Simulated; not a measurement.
**Collinear magnetic orders of GdIn**

A self-consistent run ends on one state, which hangs on the start. Several orders of GdIn are therefore started and their energies compared.

Method: PBEsol with U = 6 eV on Gd f; plane-wave spin-polarised DFT, collinear, default PAW files, self-consistent single point.

## (1) Starting point

Symmetry: P4/mmm, No. 123, tetragonal system. The conventional cell has a = 3.830 Å, b = 3.830 Å, c = 3.640 Å, α = 90.00°, β = 90.00°, γ = 90.00°. Nearest to Gd lie 8 In at 3.26 Å and 2 Gd at 3.64 Å. Nearest to In lie 8 Gd at 3.26 Å and 2 In at 3.64 Å. Farther neighbours are not listed.

## (2) Start 1: ferro +

The first start has every moment pointing the same way.

input.yaml

```yaml
crystal:
  lattice:
    - [3.83, 0.0, 0.0]
    - [0.0, 3.83, 0.0]
    - [0.0, 0.0, 3.64]
  atoms:
    - { symbol: Gd, position: [0.0, 0.0, 0.0], spin: 7.0 }
    - { symbol: In, position: [0.5, 0.5, 0.5] }
magnetization:
  spin_polarized: true
kpoints:
  mp_grid: { grid: [10, 10, 12] }
hamiltonian:
  xc: pbesol
  hubbard:
    sites: [{ species: Gd, l: f, u_eff: 6.0 }]
    projectors: ortho-atomic
scf:
  occupations: { method: fermi_dirac, width: 0.1 }
  lower_state_search: "off"
checkpoint:
  write: ground.run
  compress: false
  write_wavefunctions: false
  write_every: 100000
output:
  write_density: true
  write_potential: true
  elf: true
  volumetric_format: npy
```

Run with:

```console
> dft run input.yaml --threads 4 --pin off --max-ram 8192MiB --backend cpu --events-out ev --progress --plain --runs-dir out
```

Numbers of over 12 decimals in the logs are rounded to 6 here.

The program printed:

```text
Engine: dft, aarch64-unknown-linux-gnu
Pseudopotentials: kind: paw
Pseudopotential: Gd, paw, valence charge 18, recommended cutoff 420 eV (normal), Gd.paw
Pseudopotential: In, paw, valence charge 13, recommended cutoff 420 eV (normal), In.paw
Functional definition: PBEsol
  exchange = pbesol_x
  correlation = pbesol_c
Crystal: 2 atoms, lattice volume = 53.395 Å³
Basis set: ecut = 420 eV, 1029 PW (Γ)
Bands: 23, of which v1, the nominal top of the filled ones, is band 16 counted from 1 (15 counted from 0)
Symmetry: 16 space group operations
Space group: P4/mmm (ITA 123), of the structure as read, at distance tolerance 3.8e-5 Å
Magnetic group: BNS 123.339 (UNI 999), of the structure as read, at distance tolerance 3.8e-5 Å
k-points: 147 of 1200
Non-local potential: Gd, projectors of the file, l = 0: 3, l = 1: 2, l = 2: 2, l = 3: 3
Non-local potential: In, projectors of the file, l = 0: 2, l = 1: 2, l = 2: 2, l = 3: 2
PAW form: soft (Blöchl's): semilocal exchange-correlation on the pseudo side does not see the compensation charge
PAW frozen core: Gd, regenerated for the run's functional, and the local potential with it (the file was generated under x = pbe(κ = 0.804, μ = 0.219515), c = pbe(β = 0.066725))
PAW frozen core: In, regenerated for the run's functional, and the local potential with it (the file was generated under x = pbe(κ = 0.804, μ = 0.219515), c = pbe(β = 0.066725))
PAW one-centre angular grid: Gd, 590 points (default); XC on 64 Gauss nodes
PAW one-centre angular grid: In, 590 points (default); XC on 64 Gauss nodes
Initial density: superposition of atomic densities (chi_scale 0.1, normalization cell)
Starting moments: Σ|m| = 7 μB on 1 of 2 sites
Initial wavefunctions: pseudopotential atomic-orbital guess
Functional: x = pbesol(κ = 0.804, μ = 0.123457), c = pbesol(β = 0.046)
SCF iter   1: F=—  HF=-14751.929890 eV  |F-HF|=—  |Δ(HF+E_count)|=         —  Δρ=2.37e-1 (↑1.86e-1 ↓2.37e-1)  dr2=1.54e0  dr2_m=2.18e1  M=7.760 μB ∫|m|=7.790 μB  β_m=1.00  ethr=3.10e-3  ⟨swp⟩=5.2  Hψ=26397  notcnv=0
preconditioner: auto → Kerker (q_TF=auto, 2.492 Å⁻¹)  [metal: Δε(μ)=0.015 eV  Ē_g=13.953 eV  σ=0.100 eV  W_gap=0.04  n_scr=18 (ndim 8)  ℏωp=27.4 eV  f_vac=0.000  D(μ)=1.64/eV (n_scr^D=10)]
spin=Collinear: Kerker preconditioning applied to the charge; magnetization (m = ρ↑ − ρ↓) channel mixes plain (no charge-response kernel on spin).
SCF iter   2: F=—  HF=-14747.903892 eV  |F-HF|=—  |Δ(HF+E_count)|=    4.03e0  Δρ=3.31e-2 (↑9.73e-3 ↓3.31e-2)  dr2=6.49e-1  dr2_m=1.39e-1  M=7.525 μB ∫|m|=7.599 μB  β_m=0.30  ethr=3.10e-3  ⟨swp⟩=2.6  Hψ=16788  notcnv=0  defer=215
SCF iter   3: F=—  HF=-14751.444560 eV  |F-HF|=—  |Δ(HF+E_count)|=    3.54e0  Δρ=1.66e-2 (↑1.57e-2 ↓1.66e-2)  dr2=4.97e-2  dr2_m=1.16e-1  M=7.507 μB ∫|m|=7.582 μB  β_m=0.30  ethr=2.09e-3  ⟨swp⟩=2.7  Hψ=14154  notcnv=0  defer=215
SCF iter   4: F=—  HF=-14752.924437 eV  |F-HF|=—  |Δ(HF+E_count)|=    1.48e0  Δρ=1.14e-2 (↑1.14e-2 ↓1.01e-2)  dr2=1.01e-2  dr2_m=5.47e-2  M=7.482 μB ∫|m|=7.557 μB  β_m=0.30  ethr=1.60e-4  ⟨swp⟩=2.9  Hψ=15878  notcnv=0  defer=204
SCF iter   5: F=—  HF=-14753.626838 eV  |F-HF|=—  |Δ(HF+E_count)|=   7.02e-1  Δρ=1.00e-2 (↑1.00e-2 ↓5.79e-3)  dr2=5.52e-3  dr2_m=3.02e-2  M=7.466 μB ∫|m|=7.542 μB  β_m=1.00  ethr=3.25e-5  ⟨swp⟩=2.5  Hψ=13395  notcnv=0  defer=201
SCF iter   6: F=—  HF=-14753.896656 eV  |F-HF|=—  |Δ(HF+E_count)|=   2.70e-1  Δρ=2.53e-3 (↑2.53e-3 ↓9.33e-4)  dr2=2.66e-3  dr2_m=5.58e-4  M=7.416 μB ∫|m|=7.498 μB  β_m=0.30  ethr=1.78e-5  ⟨swp⟩=2.0  Hψ=13145  notcnv=0  defer=201
SCF iter   7: F=—  HF=-14754.087777 eV  |F-HF|=—  |Δ(HF+E_count)|=   1.91e-1  Δρ=1.23e-3 (↑1.23e-3 ↓7.51e-4)  dr2=5.91e-4  dr2_m=2.15e-4  M=7.405 μB ∫|m|=7.486 μB  β_m=0.30  ethr=8.58e-6  ⟨swp⟩=2.4  Hψ=13126  notcnv=0  defer=201
SCF iter   8: F=—  HF=-14754.179321 eV  |F-HF|=—  |Δ(HF+E_count)|=   9.15e-2  Δρ=6.38e-4 (↑6.38e-4 ↓5.56e-4)  dr2=3.70e-5  dr2_m=1.63e-4  M=7.399 μB ∫|m|=7.480 μB  β_m=0.30  ethr=1.91e-6  ⟨swp⟩=2.4  Hψ=13111  notcnv=0  defer=180
SCF iter   9: F=—  HF=-14754.226741 eV  |F-HF|=—  |Δ(HF+E_count)|=   4.74e-2  Δρ=5.79e-4 (↑5.79e-4 ↓5.45e-4)  dr2=1.00e-5  dr2_m=1.52e-4  M=7.394 μB ∫|m|=7.474 μB  β_m=0.30  ethr=1.19e-7  ⟨swp⟩=2.0  Hψ=13813  notcnv=0  defer=178
SCF iter  10: F=—  HF=-14754.250482 eV  |F-HF|=—  |Δ(HF+E_count)|=   2.37e-2  Δρ=6.70e-4 (↑6.70e-4 ↓4.71e-4)  dr2=3.72e-5  dr2_m=1.52e-4  M=7.389 μB ∫|m|=7.469 μB  β_m=0.30  ethr=3.24e-8  ⟨swp⟩=2.7  Hψ=15295  notcnv=0  defer=176
SCF iter  11: F=—  HF=-14754.262458 eV  |F-HF|=—  |Δ(HF+E_count)|=   1.20e-2  Δρ=4.70e-4 (↑4.32e-4 ↓4.70e-4)  dr2=1.43e-6  dr2_m=9.94e-5  M=7.386 μB ∫|m|=7.466 μB  β_m=0.30  ethr=3.24e-8  ⟨swp⟩=3.1  Hψ=13660  notcnv=0  defer=166
SCF iter  12: F=—  HF=-14754.268465 eV  |F-HF|=—  |Δ(HF+E_count)|=   6.01e-3  Δρ=4.39e-4 (↑3.22e-4 ↓4.39e-4)  dr2=1.49e-5  dr2_m=6.72e-5  M=7.383 μB ∫|m|=7.463 μB  β_m=0.30  ethr=4.61e-9  ⟨swp⟩=3.1  Hψ=15355  notcnv=0  defer=166
SCF iter  13: F=—  HF=-14754.271374 eV  |F-HF|=—  |Δ(HF+E_count)|=   2.91e-3  Δρ=3.72e-4 (↑3.72e-4 ↓3.22e-4)  dr2=1.86e-6  dr2_m=5.87e-5  M=7.380 μB ∫|m|=7.460 μB  β_m=0.30  ethr=4.61e-9  ⟨swp⟩=2.8  Hψ=15498  notcnv=0  defer=165
Mixer restart at iter 13: flushing history
spin-set hold released at iteration 13 (site moments contracting): the magnetisation degrees of freedom join the quasi-Newton model from the next iteration; the mixer history was flushed
SCF iter  14: F=—  HF=-14754.272850 eV  |F-HF|=—  |Δ(HF+E_count)|=   1.48e-3  Δρ=2.89e-4 (↑2.89e-4 ↓2.74e-4)  dr2=2.88e-7  dr2_m=3.87e-5  M=7.379 μB ∫|m|=7.458 μB  β_m=0.65  ethr=4.61e-9  ⟨swp⟩=2.4  Hψ=12616  notcnv=0  defer=163
SCF iter  15: F=—  HF=-14754.274367 eV  |F-HF|=—  |Δ(HF+E_count)|=   1.52e-3  Δρ=1.26e-4 (↑1.26e-4 ↓5.70e-5)  dr2=4.18e-6  dr2_m=3.76e-6  M=7.372 μB ∫|m|=7.452 μB  β_m=0.62  ethr=3.23e-10  ⟨swp⟩=9.4  Hψ=36307  notcnv=0
SCF iter  16: F=—  HF=-14754.274368 eV  |F-HF|=—  |Δ(HF+E_count)|=   4.27e-7  Δρ=4.71e-5 (↑4.71e-5 ↓4.21e-5)  dr2=2.07e-7  dr2_m=9.57e-7  M=7.372 μB ∫|m|=7.451 μB  β_m=0.74  ethr=9.30e-10  ⟨swp⟩=2.8  Hψ=12911  notcnv=0
SCF iter  17: F=—  HF=-14754.274370 eV  |F-HF|=—  |Δ(HF+E_count)|=   2.85e-6  Δρ=2.53e-5 (↑2.53e-5 ↓1.94e-5)  dr2=1.87e-7  dr2_m=2.26e-7  M=7.371 μB ∫|m|=7.450 μB  β_m=0.87  ethr=3.23e-10  ⟨swp⟩=4.7  Hψ=25132  notcnv=0
SCF iter  18: F=-14754.274371 eV  HF=-14754.274371 eV  |F-HF|=7.90e-8  |Δ(HF+E_count)|=   9.18e-7  Δρ=9.07e-6 (↑9.07e-6 ↓7.75e-6)  dr2=2.16e-8  dr2_m=3.27e-8  M=7.370 μB ∫|m|=7.449 μB  ethr=3.23e-10  ⟨swp⟩=1.8  Hψ=20752  notcnv=0
SCF 1 converged in 18 iterations: F = -14754.274371 eV  dr2 = 2.16e-8
  greatest PAW one-centre occupation: 0.998 electrons in one spin orbital (limit 2), on the Gd atom at site 0 (counted from 0), in its partial waves of l = 0
SCF converged after 18 iterations
Magnetization: 7.3702 μB (19.1851 up, 11.8149 down)
Absolute magnetization: 7.4483 μB (∫|ρ↑−ρ↓|, with the PAW one-centre terms)
Spin contamination: 0.0223 ħ² per cell (⟨S²⟩ above its minimum at these occupations)
Per-site moments (μB) at R_I (Å): [(7.222912, 1.345967), (-0.029691, 1.345967)]
Free energy (F): -14754.274371 eV
Harris-Foulkes:  -14754.274371 eV  (|F-HF|=7.90e-8)
Internal energy: -14754.227953 eV  (E = F + TS)
E sigma→0 (E₀):  -14754.251162 eV
Entropy (-TS):   -0.046419 eV (-23.209 meV/atom)
Fermi energy:    12.817285 eV
--- Per-component energies (eV) ---
  E_band       = -42.189540
  E_kinetic    = 649.571300
  E_local      = -3018.966390  (includes V_loc(G=0)·N_el)
  E_nonlocal   = 654.143342
  E_hartree    = 1226.197916
  E_xc         = -447.291142
  E_vxc        = -355.025094  (∫ρ·V_xc dr)
  E_hubbard    = 0.069528  (on-site DFT+U / exact-exchange correction)
  E_vhub       = -20.888798  (the Hubbard potential's part of the band-sum identity)
  E_paw        = -10427.091050  (= ΣΔE_a)
  E_vpaw       = -403.424468  (= ΣTr[D̂ρ^β])
  E_aug_tail   = 0.000025  (compensation charges beyond the density's cutoff)
  E_ewald      = -3391.758555
  E_core_change = 0.897073  (= ΣΔE_core)
  E_smearing   = -0.046419  (= −TS)
  E_closure    = 0.000000  (closes the sum)
  Σ components = -14754.274371   (vs F -14754.274371, Δ=0.00e0)
--- Band table (eV; the first three rows and the last of 294) ---
  k-point 0 ↑: bands = [... 12 lower, 4.3327, 4.3327, 4.3462, 4.3502, 4.6938, 11.9396, 12.0022, 15.6624, ... 3 higher]
  k-point 1 ↑: bands = [... 12 lower, 4.3346, 4.3346, 4.3388, 4.3502, 4.7968, 11.9561, 12.0335, 15.0990, ... 3 higher]
  k-point 2 ↑: bands = [... 12 lower, 4.3262, 4.3408, 4.3408, 4.3502, 5.0978, 11.8382, 12.1222, 14.3945, ... 3 higher]
  k-point 146 ↓: bands = [... 12 lower, 10.3694, 15.5488, 15.5488, 15.5503, 15.6209, 15.6389, 15.6389, 15.7383, ... 3 higher]
Occupation matrices written to <dir>
```

Wall time 16 s (4 threads of Arm Neoverse V1, shared host); peak memory 0.61 GiB.

Site moment by atom:

```csv
atom,site moment (μB)
Gd1,7.22
In2,-0.03
```

The run ends ferromagnetic, with moments up to 7.22 μB.

Spin density in the ac plane at fractional y = 0.000, with atoms of Gd within 0.2 Å of it.

Ten even steps from '0' (0 e/Å³) to '9' (14 e/Å³), each cell a mean:
```
74100000000025
21000000000002
00000000000000
00000000000000
00000000000000
00000000000000
00000000000000
00000000000000
00000000000000
00000000000000
10000000000001
64100000000014
96100000000037
```
Columns run along a (3.8 Å), rows up along c (3.6 Å). Atoms in or near the plane, at fractional coordinates: Gd at (0.00, 0.00).

Valence density in the ac plane at fractional y = 0.000, with atoms of Gd within 0.2 Å of it. It is the smooth field of the valence electrons, not physical close to the nuclei.

Values in e/Å³, 13 rows by 14 columns, each cell a mean:
```
11  9  4  1  0  0  0  0  0  0  1  2  6 10
 7  5  2  1  0  0  0  0  0  0  0  1  3  6
 2  2  1  0  0  0  0  0  0  0  0  0  1  2
 1  0  0  0  0  0  0  0  0  0  0  0  0  1
 0  0  0  0  0  0  0  0  0  0  0  0  0  0
 0  0  0  0  0  0  0  0  0  0  0  0  0  0
 0  0  0  0  0  0  0  0  0  0  0  0  0  0
 0  0  0  0  0  0  0  0  0  0  0  0  0  0
 0  0  0  0  0  0  0  0  0  0  0  0  0  0
 1  1  1  0  0  0  0  0  0  0  0  0  1  1
 5  3  2  1  0  0  0  0  0  0  0  1  2  4
10  8  4  1  0  0  0  0  0  0  0  2  5  9
13 10  5  2  0  0  0  0  0  0  1  2  7 11
```
Columns run along a (3.8 Å), rows up along c (3.6 Å). Atoms in or near the plane, at fractional coordinates: Gd at (0.00, 0.00).

ELF in the ac plane at fractional y = 0.000, with atoms of Gd within 0.2 Å of it. It is the smooth field of the valence electrons, not physical close to the nuclei.

Ten even steps from '_' (0.11) to '@' (0.83), each cell a mean:
```
++%%@@##::____..____==%%@@##
@@@@@@++..__....____::**@@@@
%%%%++..____::::..____::**%%
==--..____..------..____::--
________::--======--..______
____..::--====++====--::..__
......::--==++++====--::....
______..::========--::______
::::______::--==--..____..::
%%##==..____::--::____..++##
@@@@%%==____..::..__..++%%@@
**@@@@##::____..____--%%@@%%
..**@@%%--____..____==@@@@++
```
Columns run along a (3.8 Å), rows up along c (3.6 Å). Atoms in or near the plane, at fractional coordinates: Gd at (0.00, 0.00).

## (3) Start 2: antiferro q=(1/2,1/2,1/2) +−

Wavevectors q are in fractions of the reciprocal vectors of the first cell as typed.

Opposed moments come next.

This order needs a doubled cell of 4 atoms.

input.yaml, the sections that differ from step 2:

```yaml
crystal:
  lattice:
    - [7.66, 0.0, 0.0]
    - [3.83, 3.83, 0.0]
    - [3.83, 0.0, 3.64]
  atoms:
    - { symbol: Gd, position: [0.0, 0.0, 0.0], spin: 7.0 }
    - { symbol: Gd, position: [0.5, 0.0, 0.0], spin: -7.0 }
    - { symbol: In, position: [0.75, 0.5, 0.5] }
    - { symbol: In, position: [0.25, 0.5, 0.5] }
kpoints:
  mp_grid: { grid: [11, 11, 11] }
# magnetization, hamiltonian, scf, checkpoint: as in step 2
# output: removed
```

The program printed:

```text
[...]
Crystal: 4 atoms, lattice volume = 106.790 Å³
Basis set: ecut = 420 eV, 2085 PW (Γ)
Bands: 46, of which v1, the nominal top of the filled ones, is band 31 counted from 1 (30 counted from 0)
Symmetry: 16 space group operations
[...]
k-points: 126 of 1331
[...]
Starting moments: Σ|m| = 14 μB on 2 of 4 sites
Starting magnetic order: antiferromagnet; a translation exchanges its spin sublattices: spin-degenerate at every k-point
[...]
SCF iter   1: F=—  HF=-29503.973935 eV  |F-HF|=—  |Δ(HF+E_count)|=         —  Δρ=2.13e-1 (↑2.13e-1 ↓2.13e-1)  dr2=3.11e0  dr2_m=4.37e1  M=0.000 μB ∫|m|=15.037 μB  β_m=1.00  ethr=3.10e-3  ⟨swp⟩=6.0  Hψ=21413  notcnv=0  defer=45
[...]
SCF iter  12: F=-29508.525652 eV  HF=-29508.525652 eV  |F-HF|=7.59e-9  |Δ(HF+E_count)|=   2.06e-7  Δρ=2.49e-6 (↑2.49e-6 ↓2.49e-6)  dr2=3.00e-8  dr2_m=1.15e-9  M=0.000 μB ∫|m|=14.632 μB  ethr=1.61e-10  ⟨swp⟩=2.0  Hψ=16509  notcnv=0
SCF 1 converged in 12 iterations: F = -29508.525652 eV  dr2 = 3.00e-8
[...]
SCF converged after 12 iterations
Magnetization: 0.0000 μB (31.0000 up, 31.0000 down)
Absolute magnetization: 14.6359 μB (∫|ρ↑−ρ↓|, with the PAW one-centre terms)
[...]
Per-site moments (μB) at R_I (Å): [(7.166393, 1.345967), (-7.166393, 1.345967), (-4.149563114570152e-18, 1.345967), (7.515567495312448e-17, 1.345967)]
Free energy (F): -29508.525652 eV
[...]
Internal energy: -29508.449345 eV  (E = F + TS)
E sigma→0 (E₀):  -29508.487499 eV
Entropy (-TS):   -0.076306 eV (-19.077 meV/atom)
Fermi energy:    12.782199 eV
[...]
Occupation matrices written to <dir>
```

Elapsed: 15 s, on 4 threads; peak memory 1.2 GiB.

Site moment by atom:

```csv
atom,site moment (μB)
Gd1,7.17
Gd2,-7.17
In3,0.00
In4,0.00
```

The run ends antiferromagnetic, with moments up to 7.17 μB, 5.77 meV an atom above the first run in free energy.

## (4) Run 3 (antiferro q=(1/2,1/2,0) +−)

A self-consistent run from these starting moments shows which magnetic state they lead to.

This order needs a doubled cell of 4 atoms.

This run holds the same structure in another cell (c 5.284 → 3.640 Å, α 59.2 → 90.0°, β 43.5 → 90.0°).

input.yaml, the sections that differ from step 3:

```yaml
crystal:
  lattice:
    - [7.66, 0.0, 0.0]
    - [3.83, 3.83, 0.0]
    - [0.0, 0.0, 3.64]
  atoms:
    - { symbol: Gd, position: [0.0, 0.0, 0.0], spin: 7.0 }
    - { symbol: Gd, position: [0.5, 0.0, 0.0], spin: -7.0 }
    - { symbol: In, position: [0.0, 0.5, 0.5] }
    - { symbol: In, position: [0.5, 0.5, 0.5] }
kpoints:
  mp_grid: { grid: [5, 10, 12] }
# magnetization, hamiltonian, scf, checkpoint: as in step 3
```

The program printed:

```text
[...]
Crystal: 4 atoms, lattice volume = 106.790 Å³
Basis set: ecut = 420 eV, 2073 PW (Γ)
Bands: 46, of which v1, the nominal top of the filled ones, is band 31 counted from 1 (30 counted from 0)
Symmetry: 16 space group operations
[...]
k-points: 84 of 600
[...]
Starting moments: Σ|m| = 14 μB on 2 of 4 sites
[...]
Per-site moments (μB) at R_I (Å): [(7.258634, 1.345967), (-7.258634, 1.345967), (1.3105079935798141e-15, 1.345967), (-1.346759788180388e-15, 1.345967)]
Free energy (F): -29508.571982 eV
[...]
Internal energy: -29508.504614 eV  (E = F + TS)
E sigma→0 (E₀):  -29508.538298 eV
Entropy (-TS):   -0.067368 eV (-16.842 meV/atom)
Fermi energy:    12.794241 eV
[...]
Occupation matrices written to <dir>
[key lines of the parts left out:]
SCF converged after 13 iterations
Magnetization: 0.0000 μB (31.0000 up, 31.0000 down)
```

Wall time 12 s (4 threads); peak memory 0.94 GiB.

Site moment by atom:

```csv
atom,site moment (μB)
Gd1,7.26
Gd2,-7.26
In3,0.00
In4,0.00
```

The run ends antiferromagnetic, with moments up to 7.26 μB, 5.81 meV an atom below the first run in free energy.

(Continued in part 2 of 2.)

[Logs and program files are shortened in this print: banners, set-up blocks, solver, clock and traceback lines can be left out without a mark of their own.]

[Logs are printed without paths, hosts, clocks, repeated set-up lines and the standing remarks that a program may print on its own settings, such as how far it seeks lower states.]

[Hosts, paths, dates, database ids (printed as entryN), source tags and the programs' standing remarks are cut or masked in the printed files.]

[Where a cell is said to come from a database of computed structures, the database is the Materials Project.]
